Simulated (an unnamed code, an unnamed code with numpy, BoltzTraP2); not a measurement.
# How the level of theory moves the band edges of C (Diamond), part 2 of 2

Aim: how much do the gap and the masses of C (Diamond) depend on the level of theory, and what does each level cost?

unnamed code; DFT PBE, scalar-relativistic, plane waves, PAW (the session's first sound run).

So far, gap (eV): step 3 (curvature at the band edges, PBE) 4.14; step 5 (LDA) 4.10; step 7 (PBEsol) 4.01.

## (8) Self-consistent run, r2SCAN

The same cell under r2SCAN, with the cutoff that its files recommend.

This step: DFT r2SCAN, scalar-relativistic, plane waves, PAW (unnamed code).

input.yaml reads:

```yaml
crystal:
  lattice:
    - [0.0, 1.78337, 1.78337]
    - [1.78337, 0.0, 1.78337]
    - [1.78337, 1.78337, 0.0]
  atoms:
    - { symbol: C, position: [0.5, 0.5, 0.5] }
    - { symbol: C, position: [0.75, 0.75, 0.75] }
kpoints:
  mp_grid: { grid: [12, 12, 12] }
hamiltonian:
  xc: r2scan
scf:
  occupations: { method: gaussian, width: 0.01 }
output:
  forces: true
  stress: true
  eigenvalues: true
  populations: true
```

Command:

```
$ dft run input.yaml --threads 4 --pin off --max-ram 9216MiB --backend cpu --events-out ev --progress --plain --runs-dir out
```

Numbers of over 12 decimals in the logs are rounded to 6 here.

The program printed:

```text
[...]
Crystal: 2 atoms, lattice volume = 11.344 Å³
Basis set: ecut = 500 eV, 283 PW (Γ), exchange–correlation on 80×80×80 points (64 copies of the dense FFT grid, shifted against one another)
Bands: 8, of which v1, the nominal top of the filled ones, is band 4 counted from 1 (3 counted from 0)
Symmetry: 48 space group operations
[...]
k-points: 72 of 1728
[...]
--- Stress (GPa, compression-positive) ---
       -2.421030      -0.000000       0.000000
        0.000000      -2.421030       0.000000
       -0.000000       0.000000      -2.421030
  P = ⅓ Tr σ = -2.4210 GPa (-24.210 kbar)
--- Band table (eV; the first three rows and the last of 72) ---
[...]
--- Löwdin populations: 2 sites ---
  site symbol       q [e]
     0      C      3.9849
     1      C      3.9849
  spilling = 0.003777 (of n_electrons = 8.000000)
[key lines of the parts left out:]
SCF converged after 6 iterations
Free energy (F): -503.111061 eV
Fermi energy:    15.474554 eV
```

It took 0.6 s on 4 threads of Arm Neoverse V1, shared host; peak memory 0.29 GiB.

Numbers from this step:

```yaml
free_energy: -503.1111 eV
pressure: -2.421 GPa
energy_per_atom: -251.5555 eV
gap_on_the_ground_state_mesh: 4.372 eV
direct_gap_on_the_ground_state_mesh: 5.880 eV
```

Against step 6 (now r2SCAN and cutoff 500 eV), the gap on the ground-state mesh goes from 4.04 to 4.37 eV, the pressure goes from -4.80 GPa to -2.42 GPa and the direct gap on the ground-state mesh goes from 5.54 eV to 5.88 eV. The gap moves the expected way: in the generalised Kohn-Sham scheme the meta-GGA's τ-dependent potential widens gaps.

## (9) Effective masses, r2SCAN

input.yaml, the sections that differ from step 8:

```yaml
scf:
  occupations: { method: gaussian, width: 0.01 }
  n_extra_bands: 8
output:
  eigenvalues: true
  eigenstates:
    kpoints:
      - [0.0, 0.361728775, 0.361728775]
      - [0.0, 0.363999432, 0.363999432]
      - [0.002270657, 0.361728775, 0.363999432]
      - [0.002270657, 0.363999432, 0.361728775]
      - [0.001605597, 0.363334372, 0.364939969]
      - [-0.001605597, 0.363334372, 0.361728775]
      - [0.001605597, 0.364939969, 0.363334372]
      - [-0.001605597, 0.361728775, 0.363334372]
      [... 98 more points cut here ...]
checkpoint:
  read: start.run
  write: ck
  compress: false
  write_wavefunctions: false
  write_every: 100000
# crystal, kpoints, hamiltonian: as in step 8
```

The program printed:

```text
[...]
Crystal: 2 atoms, lattice volume = 11.344 Å³
Basis set: ecut = 500 eV, 283 PW (Γ), exchange–correlation on 80×80×80 points (64 copies of the dense FFT grid, shifted against one another)
Bands: 12, of which v1, the nominal top of the filled ones, is band 4 counted from 1 (3 counted from 0)
Symmetry: 48 space group operations
[...]
k-points: 72 of 1728
[...]
Fermi energy:    15.474557 eV
[...]
--- Band table (eV; the first three rows and the last of 72) ---
  k-point 0: bands = [-9.3844, 13.2884, 13.2884, 13.2884, 19.1685, 19.1685, 19.1685, 27.0618, ... 4 higher]
  k-point 1: bands = [-9.1837, 11.9780, 12.9457, 12.9457, 19.6184, 19.6184, 19.9270, 27.2690, ... 4 higher]
  k-point 2: bands = [-8.5841, 9.2917, 12.2024, 12.2024, 20.5955, 20.5955, 21.0490, 27.8673, ... 4 higher]
  k-point 71: bands = [0.4923, 0.4923, 4.5913, 4.5913, 24.5584, 24.5584, 26.2071, 26.2071, ... 4 higher]
[key lines of the parts left out:]
SCF converged after 2 iterations
Free energy (F): -503.111061 eV
```

The job ended after 0.75 s (4 threads; peak memory 0.26 GiB).

This step gave:

```
gap                             : 4.349 eV
least direct gap at the extrema : 5.880 eV
```

Principal masses from central differences at 0.008 and 0.03 1/Å; none where several bands meet, where no mass tensor could be fitted or where the gap at the point is too small for a parabola. Band extrema:

```
      band     point  k1      k2      k3  valleys in the zone  degeneracy  E - E_VBM (eV)  direct gap there (eV)  m1 (m_e)  m2 (m_e)  m3 (m_e)  DOS mass of one valley (m_e)  conductivity mass (m_e)  non-parabolicity (1/eV)
conduction  Γ-X 0.72   0  0.3617  0.3617                    6           1           4.349                  10.28      0.28      0.28      1.64                         0.505                    0.387                        -
   valence         Γ   0       0       0                    1           3               0                   5.88         -         -         -                             -                        -                        -
```

The gap goes from 4.14 eV at the first level to 4.35 eV.

## (10) The levels side by side

This step: a comparison of the levels above (unnamed code with numpy post-processing).

Conductivity masses. Electrons: from the curvature at the edge. Holes: thermal values at 300 K, over all valleys and branches. CPU times add up the ground-state, band and mass runs of each level on shared hosts; where the first level's ground state is a relaxation, they do not compare like with like.

```
      level  gap (eV)  VBM          CBM  electron conductivity mass (mₑ)  hole conductivity mass (mₑ)  CPU (s)
   PBE, PAW     4.136    Γ  Γ–X at 0.73                            0.399                        0.439        7
   LDA, PAW     4.101    Γ  Γ–X at 0.73                            0.402                        0.444        7
PBEsol, PAW     4.008    Γ  Γ–X at 0.73                            0.395                        0.436        8
r2SCAN, PAW     4.349    Γ  Γ–X at 0.72                            0.387                        0.409       12
```

## (11) What came out

```
PBE, PAW    : gap 4.14 eV, Γ to Γ–X at 0.73, electron conductivity mass 0.399 mₑ
LDA, PAW    : gap 4.10 eV, Γ to Γ–X at 0.73, electron conductivity mass 0.402 mₑ
PBEsol, PAW : gap 4.01 eV, Γ to Γ–X at 0.73, electron conductivity mass 0.395 mₑ
r2SCAN, PAW : gap 4.35 eV, Γ to Γ–X at 0.72, electron conductivity mass 0.387 mₑ
```

The electron mass stays between 0.387 and 0.402 mₑ. At the common cell the levels leave pressures from -13.1 to 1.8 GPa; each relaxed on its own would give another gap. Every level here is semilocal, and such functionals tend to give gaps that are too small, so their spread is no measure of the error. All levels share one cell, so the differences come from the level of theory, with the cutoffs and files that go with it.

[Launcher and loader lines and one remark on files are left out of these logs.]

[Logs are printed without paths, hosts, clocks, repeated set-up lines and the standing remarks that a program may print on its own settings, such as how far it seeks lower states.]

[Hosts, paths, dates, database ids (printed as entryN), source tags and the programs' standing remarks are cut or masked in the printed files.]
